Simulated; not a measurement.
# Angle-resolved view of monolayer BiBr3, part 2 of 4

Aim: the bands that angle-resolved photoemission would see on monolayer BiBr3, and the vacuum level. Spin–orbit coupling is left out of the bands unless a step names it.

DFT, r2SCAN, plane-wave PAW, default files, scalar-relativistic (the session's first sound run).

So far, gap on the k-mesh (eV): step 2 (the crystal that the slab is cut from) 2.95.

## (3) Relaxation

System of this step: BiBr3. The cell holds 8 atoms: 6 Br and 2 Bi. Cell: a = 7.237 Å, b = 7.237 Å, c = 18.383 Å, α = 90.0°, β = 90.0°, γ = 119.9°. It derives from BiBr3. How the cell was made: sheets cut from a layered crystal; 1 sheet. Regions: L1, 3 atoms (3 Br); L2, 2 atoms (2 Bi); L3, 3 atoms (3 Br). Vacuum lies along c.

The cut or typed positions aren't at rest, and spectra shift with geometry, so the relaxation comes first. A dispersion term is on.

input.yaml

```yaml
crystal:
  lattice:
    - [7.237036427, 0.0, 0.0]
    - [-3.606544752, 6.274355042, 0.0]
    - [0.0, 0.0, 18.3832660475]
  atoms:
    - { symbol: Br, position: [0.540251789, 0.178251789, 0.592020266] }
    - { symbol: Br, position: [0.178251789, 0.540251789, 0.592020266] }
    - { symbol: Br, position: [0.822938806, 0.822938806, 0.570409446] }
    - { symbol: Bi, position: [0.841338441, 0.491338441, 0.5] }
    - { symbol: Bi, position: [0.491338441, 0.841338441, 0.5] }
    - { symbol: Br, position: [0.509738076, 0.509738076, 0.429590554] }
    - { symbol: Br, position: [0.154425092, 0.792425092, 0.407979734] }
    - { symbol: Br, position: [0.792425092, 0.154425092, 0.407979734] }
kpoints:
  mp_grid: { grid: [4, 4, 1] }
scf:
  occupations: { method: fermi_dirac, width: 0.02 }
  n_extra_bands: 8
hamiltonian:
  xc: r2scan
  pseudopotentials: { kind: paw }
  dispersion: d3bj
output:
  forces: true
  write_potential: true
  volumetric_format: []
relax:
  f_tol: 0.03
  max_steps: 45
```

The run is started by

```
$ dft run input.yaml --threads 4 --pin off --max-ram 8192MiB --backend cpu --events-out ev --progress --plain --runs-dir out
```

Numbers of over 12 decimals in the logs are rounded to 6 here.

The program printed:

```text
Warning: the engine holds no damping parameters fitted to this dispersion correction and functional, so the run takes those fitted to r2scan beside the three-body term, which d3bj leaves out (hamiltonian.dispersion, under Limitations)
[...]
Crystal: 8 atoms, lattice volume = 834.742 Å³
Basis set: ecut = 500 eV, 21197 PW (Γ), exchange–correlation on 216×216×540 points (64 copies of the dense FFT grid, shifted against one another)
Bands: 44, of which v1, the nominal top of the filled ones, is band 36 counted from 1 (35 counted from 0)
Symmetry: 4 space group operations
[...]
k-points: 7 of 16
[...]
SCF iter   1: F=—  HF=-41586.004992 eV  |F-HF|=—  |Δ(HF+E_count)|=         —  Δρ=1.65e-3  dr2=4.52e-2  dr2_τ=2.79e-2  ethr=1.77e-3  ⟨swp⟩=14.4  Hψ=1789  notcnv=0
[...]
SCF iter   6: F=-41586.046410 eV  HF=-41586.046410 eV  |F-HF|=3.18e-7  |Δ(HF+E_count)|=   5.82e-6  Δρ=4.08e-6  dr2=2.51e-7  dr2_τ=1.33e-8  ethr=3.52e-9  ⟨swp⟩=9.0  Hψ=2719  notcnv=0
SCF 1 converged in 6 iterations: F = -41586.046410 eV  dr2 = 2.51e-7
[...]
relax step   1: F+E_penalty+E_count = -41586.04641015 eV  Δ(F+E_penalty+E_count) = +0.000e0 eV  max|allowed force component| = 9.794e-1 eV/Å  Δτ_max = 0.0000 Å  (6 SCF iters, dr2 threshold 2.25e-5 eV, accepted)
[...]
iter 1 solved again at ethr=2.63e-4 eV; its pass at ethr=3.10e-3 eV (dr2=1.90e-1 eV) is discarded
[...]
SCF iter   5: F=-41586.379234 eV  HF=-41586.379226 eV  |F-HF|=8.08e-6  |Δ(HF+E_count)|=   7.67e-5  Δρ=5.21e-5  dr2=2.77e-5  dr2_τ=1.01e-6  ethr=8.33e-8  ⟨swp⟩=11.3  Hψ=3093  notcnv=0
SCF 2 converged in 5 iterations: F = -41586.379234 eV  dr2 = 2.77e-5
[...]
relax step   2: F+E_penalty+E_count = -41586.37923406 eV  Δ(F+E_penalty+E_count) = -3.328e-1 eV  max|allowed force component| = 1.595e-1 eV/Å  Δτ_max = 0.1949 Å  (5 SCF iters, dr2 threshold 5.99e-5 eV, accepted)
SCF iter   1: F=—  HF=-41586.308723 eV  |F-HF|=—  |Δ(HF+E_count)|=         —  Δρ=1.38e-3  dr2=1.50e-2  dr2_τ=2.39e-1  ethr=4.22e-4  ⟨swp⟩=5.0  Hψ=796  notcnv=0  defer=14
[...]
SCF iter   7: F=-41586.410225 eV  HF=-41586.410225 eV  |F-HF|=3.67e-8  |Δ(HF+E_count)|=   8.52e-9  Δρ=3.35e-6  dr2=1.24e-7  dr2_τ=5.77e-9  ethr=2.21e-9  ⟨swp⟩=11.1  Hψ=2625  notcnv=0
SCF 3 converged in 7 iterations: F = -41586.410225 eV  dr2 = 1.24e-7
  Residual-converged pass: ⟨swp⟩=1.0  Hψ=336  notcnv=0  max |occ|·‖R‖ = 6.9e-9 eV (tolerance 1.0e-8 eV)  dr2=1.24e-7  dr2_τ=5.77e-9  dr2_onsite=8.49e-9  max |Δocc| = 0.0e0
relax step   3: F+E_penalty+E_count = -41586.41022492 eV  Δ(F+E_penalty+E_count) = -3.099e-2 eV  max|allowed force component| = 4.660e-2 eV/Å  Δτ_max = 0.0605 Å  (7 SCF iters, dr2 threshold 1.59e-6 eV, accepted)
[...]
relax step   4: F+E_penalty+E_count = -41586.43280875 eV  Δ(F+E_penalty+E_count) = -2.258e-2 eV  max|allowed force component| = 1.901e-2 eV/Å  Δτ_max = 0.1540 Å  (8 SCF iters, accepted)
SCF iter   1: F=—  HF=-41586.428457 eV  |F-HF|=—  |Δ(HF+E_count)|=         —  Δρ=6.16e-4  dr2=2.41e-3  dr2_τ=6.78e-2  ethr=4.53e-5  ⟨swp⟩=4.3  Hψ=818  notcnv=0  defer=14
[...]
SCF iter   7: F=-41586.434116 eV  HF=-41586.434116 eV  |F-HF|=1.39e-8  |Δ(HF+E_count)|=   1.90e-8  Δρ=1.22e-6  dr2=2.58e-8  dr2_τ=1.86e-9  ethr=1.39e-10  ⟨swp⟩=10.0  Hψ=2299  notcnv=0
SCF 5 converged in 7 iterations: F = -41586.434116 eV  dr2 = 2.58e-8
relax step   5: F+E_penalty+E_count = -41586.43411592 eV  Δ(F+E_penalty+E_count) = -1.307e-3 eV  max|allowed force component| = 3.634e-3 eV/Å  Δτ_max = 0.0474 Å  (7 SCF iters, accepted)
NSCF: frozen V_eff on 7 k-points
the band table was solved once a step of the walk had ended and its energy, with any forces and stress, was formed, with the checks that follow a solve (2169 applications of the Hamiltonian). They found nothing against the state; the energy, forces and stress were not computed again (output.eigenvalues in the input reference)
[...]
SCF iter   2: F=-41586.434116 eV  HF=-41586.434116 eV  |F-HF|=5.38e-10  |Δ(HF+E_count)|=  1.82e-10  Δρ=2.63e-7  dr2=3.94e-10  dr2_τ=2.10e-10  ethr=3.57e-11  ⟨swp⟩=9.0  Hψ=2086  notcnv=0
SCF 6 converged in 2 iterations: F = -41586.434116 eV  dr2 = 3.94e-10
[...]
WARN: The output density's exchange-correlation potential varies sharply where the density is thin. Do not read a vacuum level from v_tot or v_xc, or from such a field of the output density. On a cell that repeats whose density bears no net charge and no dipole along the vacuum's axis use v_es (v_loc + v_h of the components); under efield.dipole_correction with no amplitude use v_es + v_field, which holds any externa [...]
SCF converged after 2 iterations
Free energy (F): -41586.434116 eV
[...]
Internal energy: -41586.434116 eV  (E = F + TS)
E sigma→0 (E₀):  -41586.434116 eV
Fermi energy:    -2.507308 eV
[...]
--- Forces (eV/Å), atoms counted from 1 ---
  atom   1  Br     0.00235490     0.00324972     0.00096053
  atom   2  Br     0.00164389     0.00366113     0.00096053
  atom   3  Br     0.00004846     0.00008374    -0.00043981
  atom   4  Bi    -0.00018310     0.00010595     0.00000000
  atom   5  Bi     0.00018310    -0.00010595    -0.00000000
  atom   6  Br    -0.00004846    -0.00008374     0.00043981
  atom   7  Br    -0.00164389    -0.00366113    -0.00096053
  atom   8  Br    -0.00235490    -0.00324972    -0.00096053
  max |Σ_I F_I| component: 0.00e0 eV/Å
--- Band table (eV; the first three rows and the last of 7) ---
  k-point 0: bands = [... 32 lower, -4.6841, -4.6778, -4.3693, -4.3042, -0.8460, -0.1360, -0.1291, 0.4591, ... 4 higher]
  k-point 1: bands = [... 32 lower, -4.7458, -4.7218, -4.2669, -4.2144, -0.5774, -0.1098, -0.0786, 0.3676, ... 4 higher]
  k-point 2: bands = [... 32 lower, -4.7750, -4.6668, -4.3380, -4.2126, -0.4444, -0.1655, 0.1070, 0.2395, ... 4 higher]
  k-point 6: bands = [... 32 lower, -4.7765, -4.6647, -4.3341, -4.2152, -0.4533, -0.1618, 0.1054, 0.2445, ... 4 higher]
--- Relaxed structure (5 steps of the walk, 5 accepted, 0 SCFs on fresh bases) ---
  F+E_penalty+E_count = -41586.43411592 eV   max|allowed force component| = 3.634e-3 eV/Å
  atoms:
    - { symbol: Br, position: [0.515415, 0.166568, 0.589980] }
    - { symbol: Br, position: [0.166568, 0.515415, 0.589980] }
    - { symbol: Br, position: [0.816208, 0.816208, 0.590330] }
    - { symbol: Bi, position: [0.833094, 0.499583, 0.5] }
    - { symbol: Bi, position: [0.499583, 0.833094, 0.5] }
    - { symbol: Br, position: [0.516469, 0.516469, 0.409670] }
    - { symbol: Br, position: [0.166109, 0.817262, 0.410020] }
    - { symbol: Br, position: [0.817262, 0.166109, 0.410020] }
```

It took 61 s on 4 threads of Intel Xeon at 2.60GHz (Ice Lake), shared host; peak memory 3.4 GiB; 3.9 min of CPU time.

Step by step:

```csv
step,energy less that of the first step (eV),largest force component (eV/Å)
1,0.0000,0.9794
2,-0.3328,0.1595
3,-0.3638,0.0466
4,-0.3864,0.0190
5,-0.3877,0.0036
```

The run keeps the 4 symmetry operations that it works with, so distortions that break them were not tested.

The atoms that moved most (Å):

```csv
atom,dx,dy,dz,length
Br3,-0.024,-0.042,0.366,0.369
Br6,0.024,0.042,-0.366,0.369
Br7,-0.005,0.156,0.037,0.160
Br8,0.138,0.073,0.037,0.160
Br2,0.005,-0.156,-0.037,0.160
Br1,-0.138,-0.073,-0.037,0.160
Bi5,0.089,-0.052,0.000,0.103
Bi4,-0.089,0.052,0.000,0.103
```

The relaxed structure:

```cif
data_structure
_symmetry_space_group_name_H-M 'P 1'
_symmetry_Int_Tables_number 1
_cell_length_a 7.2370
_cell_length_b 7.2370
_cell_length_c 18.3833
_cell_angle_alpha 90.000
_cell_angle_beta 90.000
_cell_angle_gamma 119.891
_cell_volume 834.74
loop_
_atom_site_label
_atom_site_type_symbol
_atom_site_fract_x
_atom_site_fract_y
_atom_site_fract_z
_atom_site_occupancy
Br1 Br 0.51541 0.16657 0.58998 1
Br2 Br 0.16657 0.51541 0.58998 1
Br3 Br 0.81621 0.81621 0.59033 1
Bi4 Bi 0.83309 0.49958 0.50000 1
Bi5 Bi 0.49958 0.83309 0.50000 1
Br6 Br 0.51647 0.51647 0.40967 1
Br7 Br 0.16611 0.81726 0.41002 1
Br8 Br 0.81726 0.16611 0.41002 1
```

This step gave:

| Item | Value |
| --- | --- |
| free energy | -41586.4341 eV |
| Fermi energy | -2.507 eV |
| gap on the k-mesh | 3.367 eV |
| ionisation potential, upper face | 7.501 eV |
| upper vacuum level less the lowest empty level (Kohn–Sham affinity) | 4.135 eV |
| ionisation potential, lower face | 7.501 eV |

The relaxation ends 48 meV an atom lower, with a largest force component of 0.0036 eV/Å.

## (4) Layer-resolved bands, DOS and potential

The main run: bands along the zone's path, the projected DOS and the planar potential.

input.yaml

```yaml
crystal:
  lattice:
    - [7.2370364268, -1.0e-10, 0.0]
    - [-3.606544752, 6.2743550422, 0.0]
    - [0.0, 0.0, 18.3832660475]
  atoms:
    - { symbol: Br, position: [0.5154145328, 0.1665678651, 0.5899804658] }
    - { symbol: Br, position: [0.1665678651, 0.5154145328, 0.5899804658] }
    - { symbol: Br, position: [0.8162078056, 0.8162078056, 0.5903299586] }
    - { symbol: Bi, position: [0.8330936955, 0.499583186, 0.5] }
    - { symbol: Bi, position: [0.499583186, 0.8330936955, 0.5] }
    - { symbol: Br, position: [0.5164690759, 0.5164690759, 0.4096700414] }
    - { symbol: Br, position: [0.1661090164, 0.8172623487, 0.4100195342] }
    - { symbol: Br, position: [0.8172623487, 0.1661090164, 0.4100195342] }
kpoints:
  mp_grid: { grid: [4, 4, 1] }
scf:
  occupations: { method: fermi_dirac, width: 0.02 }
  n_extra_bands: 17
hamiltonian:
  xc: r2scan
  pseudopotentials: { kind: paw }
output:
  forces: true
  write_potential: true
  volumetric_format: []
  efg: { contact_densities: true }
  dos:
    projected: true
    de: 0.05
    e_range: [-30, 12]
    method: { smearing: { sigma: 0.12, scheme: gaussian } }
  eigenstates:
    kpoints:
      - [0.33333333, 0.33333333, 0.0]
      - [0.31666667, 0.31666667, 0.0]
      - [0.3, 0.3, 0.0]
      - [0.28333333, 0.28333333, 0.0]
      - [0.26666667, 0.26666667, 0.0]
      - [0.25, 0.25, 0.0]
      # [... 40 more points ...]
      - [0.36666667, 0.26666667, 0.0]
      - [0.35, 0.3, 0.0]
    e_range: [-8.0, 6.0]
    unfold:
      supercell_matrix: [[1, 0, 0], [0, 1, 0], [0, 0, 1]]
      layers:
        axis: 3
        edges: [0.192355, 0.418706, 0.467362, 0.532638, 0.581609, 0.807918]
```

The program printed:

```text
[...]
Crystal: 8 atoms, lattice volume = 834.742 Å³
Basis set: ecut = 500 eV, 21197 PW (Γ), exchange–correlation on 216×216×540 points (64 copies of the dense FFT grid, shifted against one another)
Bands: 53, of which v1, the nominal top of the filled ones, is band 36 counted from 1 (35 counted from 0)
Symmetry: 4 space group operations
[...]
k-points: 7 of 16
[...]
SCF iter   1: F=—  HF=-41585.823501 eV  |F-HF|=—  |Δ(HF+E_count)|=         —  Δρ=1.81e-3  dr2=7.15e-2  dr2_τ=2.60e-2  ethr=1.77e-3  ⟨swp⟩=13.0  Hψ=2468  notcnv=0  defer=9
[...]
SCF iter   7: F=-41585.849453 eV  HF=-41585.849453 eV  |F-HF|=6.52e-9  |Δ(HF+E_count)|=   2.62e-7  Δρ=1.07e-6  dr2=1.13e-8  dr2_τ=2.08e-9  ethr=1.39e-10  ⟨swp⟩=23.4  Hψ=3775  notcnv=0
SCF 1 converged in 7 iterations: F = -41585.849453 eV  dr2 = 1.13e-8
[...]
SCF converged after 7 iterations
Free energy (F): -41585.849453 eV
[...]
Internal energy: -41585.849453 eV  (E = F + TS)
E sigma→0 (E₀):  -41585.849453 eV
Fermi energy:    -2.507393 eV
[...]
--- Forces (eV/Å), atoms counted from 1 ---
  atom   1  Br     0.00596263     0.00327548     0.01618009
  atom   2  Br    -0.00013167     0.00680179     0.01618009
  atom   3  Br    -0.00174958    -0.00302370     0.01482241
  atom   4  Bi    -0.00019661     0.00011376     0.00000000
  atom   5  Bi     0.00019661    -0.00011376     0.00000000
  atom   6  Br     0.00174958     0.00302370    -0.01482241
  atom   7  Br     0.00013167    -0.00680179    -0.01618009
  atom   8  Br    -0.00596263    -0.00327548    -0.01618009
  max |Σ_I F_I| component: 3.47e-18 eV/Å
[...]
atom   1  Br V_zz =   -24.149322   η = 0.1023   by run symmetry: allowed
            electrostatic potential = -4898.348210 V   contact ρ = 293004.202739 e/Å³
  atom   2  Br V_zz =   -24.149322   η = 0.1023   by run symmetry: allowed
            electrostatic potential = -4898.348210 V   contact ρ = 293004.202739 e/Å³
  atom   3  Br V_zz =   -24.141559   η = 0.0951   by run symmetry: allowed
            electrostatic potential = -4898.349291 V   contact ρ = 293004.200871 e/Å³
  atom   4  Bi V_zz =    +1.046649   η = 0.1770   by run symmetry: allowed
            electrostatic potential = -17814.782508 V   contact ρ = 17899333.170387 e/Å³
  atom   5  Bi V_zz =    +1.046649   η = 0.1770   by run symmetry: allowed
            electrostatic potential = -17814.782508 V   contact ρ = 17899333.170387 e/Å³
  atom   6  Br V_zz =   -24.141559   η = 0.0951   by run symmetry: allowed
            electrostatic potential = -4898.349291 V   contact ρ = 293004.200871 e/Å³
  atom   7  Br V_zz =   -24.149322   η = 0.1023   by run symmetry: allowed
            electrostatic potential = -4898.348210 V   contact ρ = 293004.202739 e/Å³
  atom   8  Br V_zz =   -24.149322   η = 0.1023   by run symmetry: allowed
            electrostatic potential = -4898.348210 V   contact ρ = 293004.202739 e/Å³
--- Band table (eV; the first three rows and the last of 7) ---
  k-point 0: bands = [... 32 lower, -4.6841, -4.6779, -4.3694, -4.3043, -0.8461, -0.1361, -0.1292, 0.4590, ... 13 higher]
  k-point 1: bands = [... 32 lower, -4.7458, -4.7219, -4.2670, -4.2145, -0.5775, -0.1099, -0.0787, 0.3675, ... 13 higher]
  k-point 2: bands = [... 32 lower, -4.7751, -4.6669, -4.3380, -4.2127, -0.4445, -0.1656, 0.1069, 0.2394, ... 13 higher]
  k-point 6: bands = [... 32 lower, -4.7766, -4.6648, -4.3342, -4.2153, -0.4534, -0.1619, 0.1054, 0.2444, ... 13 higher]
```

The job ended after 51 s (4 threads; peak memory 3.5 GiB).

Numbers from this step:

| Property | Result |
| --- | --- |
| free energy | -41585.8495 eV |
| share of occupied states in no projected shell | 0.0038 of the occupied states in the window |
| ionisation potential, upper face | 7.502 eV |
| ionisation potential, lower face | 7.502 eV |

A(k,E), total over k along the path and E. Zero: valence-band maximum.

Ten even steps from '0' (0.0 eV⁻¹) to '9' (9.2 eV⁻¹), each cell a mean:
```
444333333333333333334444444444
333444443333333333444444444333
333222222111111122222222223333
000000000111111100000000000000
000000000000000000000000000000
000000000000000000000000000000
000000000000000000000000000000
000000000000000000000000000000
000000000000000000000000000000
111112222111111112222211111111
766655555667776655555555556667
999999999999999999999999999999
666666666666666666667766666666
111111222222222222222222222111
554333333333333333333221223455
223333322222222222334556554322
333333344444444444332222222333
000000000000000000000000000000
000000000000000000000000000000
000000000000000000000000000000
000000000000000000000000000000
000000000000000000000000000000
```
Columns: k along the path (Å⁻¹) from 0 to 1.37; rows upwards: E (eV) from -6.00 to 4.95.

A(k,E), top over k along the path and E. Zero: valence-band maximum.

Ten even steps from '_' (0.01 eV⁻¹) to '@' (2.60 eV⁻¹), each cell a mean:
```
::::::::::::::::..................::::::::::::::::::::::::::
....::::::::::::....................::::::::::::::::::::....
....................____________............................
____________________________________________________________
____________________________________________________________
____________________________________________________________
____________________________________________________________
____________________________________________________________
____________________________________________________________
..........::::::..................::::::::..................
##******++++++++++****######****++++++++++++++++++++******##
@@@@@@@@@@@@@@@@@@@@@@@@@@@@@@@@@@@@@@@@@@@@@@@@@@@@@@@@@@@@
++********************************************************++
..............::::::::::::::::::::::::::::::::::::::::......
====------::::::::::::::::::::::::::::::::::......::::--====
::::::::::::::::....................::::----========--::::::
::::::::::::::----------------------::::::..........::::::::
____________________________________________________________
____________________________________________________________
____________________________________________________________
____________________________________________________________
____________________________________________________________
```
Columns: k along the path (Å⁻¹) from 0 to 1.37; rows upwards: E (eV) from -6.00 to 4.95.

A(k,E), middle over k along the path and E. Zero: valence-band maximum.

Ten even steps from '_' (0.01 eV⁻¹) to '@' (1.54 eV⁻¹), each cell a mean:
```
########****######%%%%%%%%%%%%%%############################
%%%%%%@@@@@@@@@@@@%%%%%%%%%%%%%%@@@@@@@@@@@@@@@@@@@@%%%%%%%%
++++++====--------------------------------==========++++++++
__________________..............____________________________
____________________________________________________________
____________________________________________________________
____________________________________________________________
____________________________________________________________
____________________________________________________________
________............____________....................________
------::::::::::::::----------::::::::::::::::::::::::------
----------============------============--------------------
::::--------::--------------------------------------------::
............................................................
======----------------------------------::::::..::::--======
----==========--::::::::::::::::::----==++**********++==----
==----------======++++++++++++++++====--::::::::::::::----==
____________________________________________________________
____________________________________________________________
____________________________________________________________
____________________________________________________________
____________________________________________________________
```
Columns: k along the path (Å⁻¹) from 0 to 1.37; rows upwards: E (eV) from -6.00 to 4.95.

[end of part 2 of 4]

[Logs are printed without paths, hosts, clocks, repeated set-up lines and the standing remarks that a program may print on its own settings, such as how far it seeks lower states.]

[Hosts, paths, dates, database ids (printed as entryN), source tags and the programs' standing remarks are cut or masked in the printed files.]

[Maps of the electrostatic potential energy from the program leave out the sawtooth potential of an applied field or a dipole correction, so their vacuum need not be flat; work functions include it.]
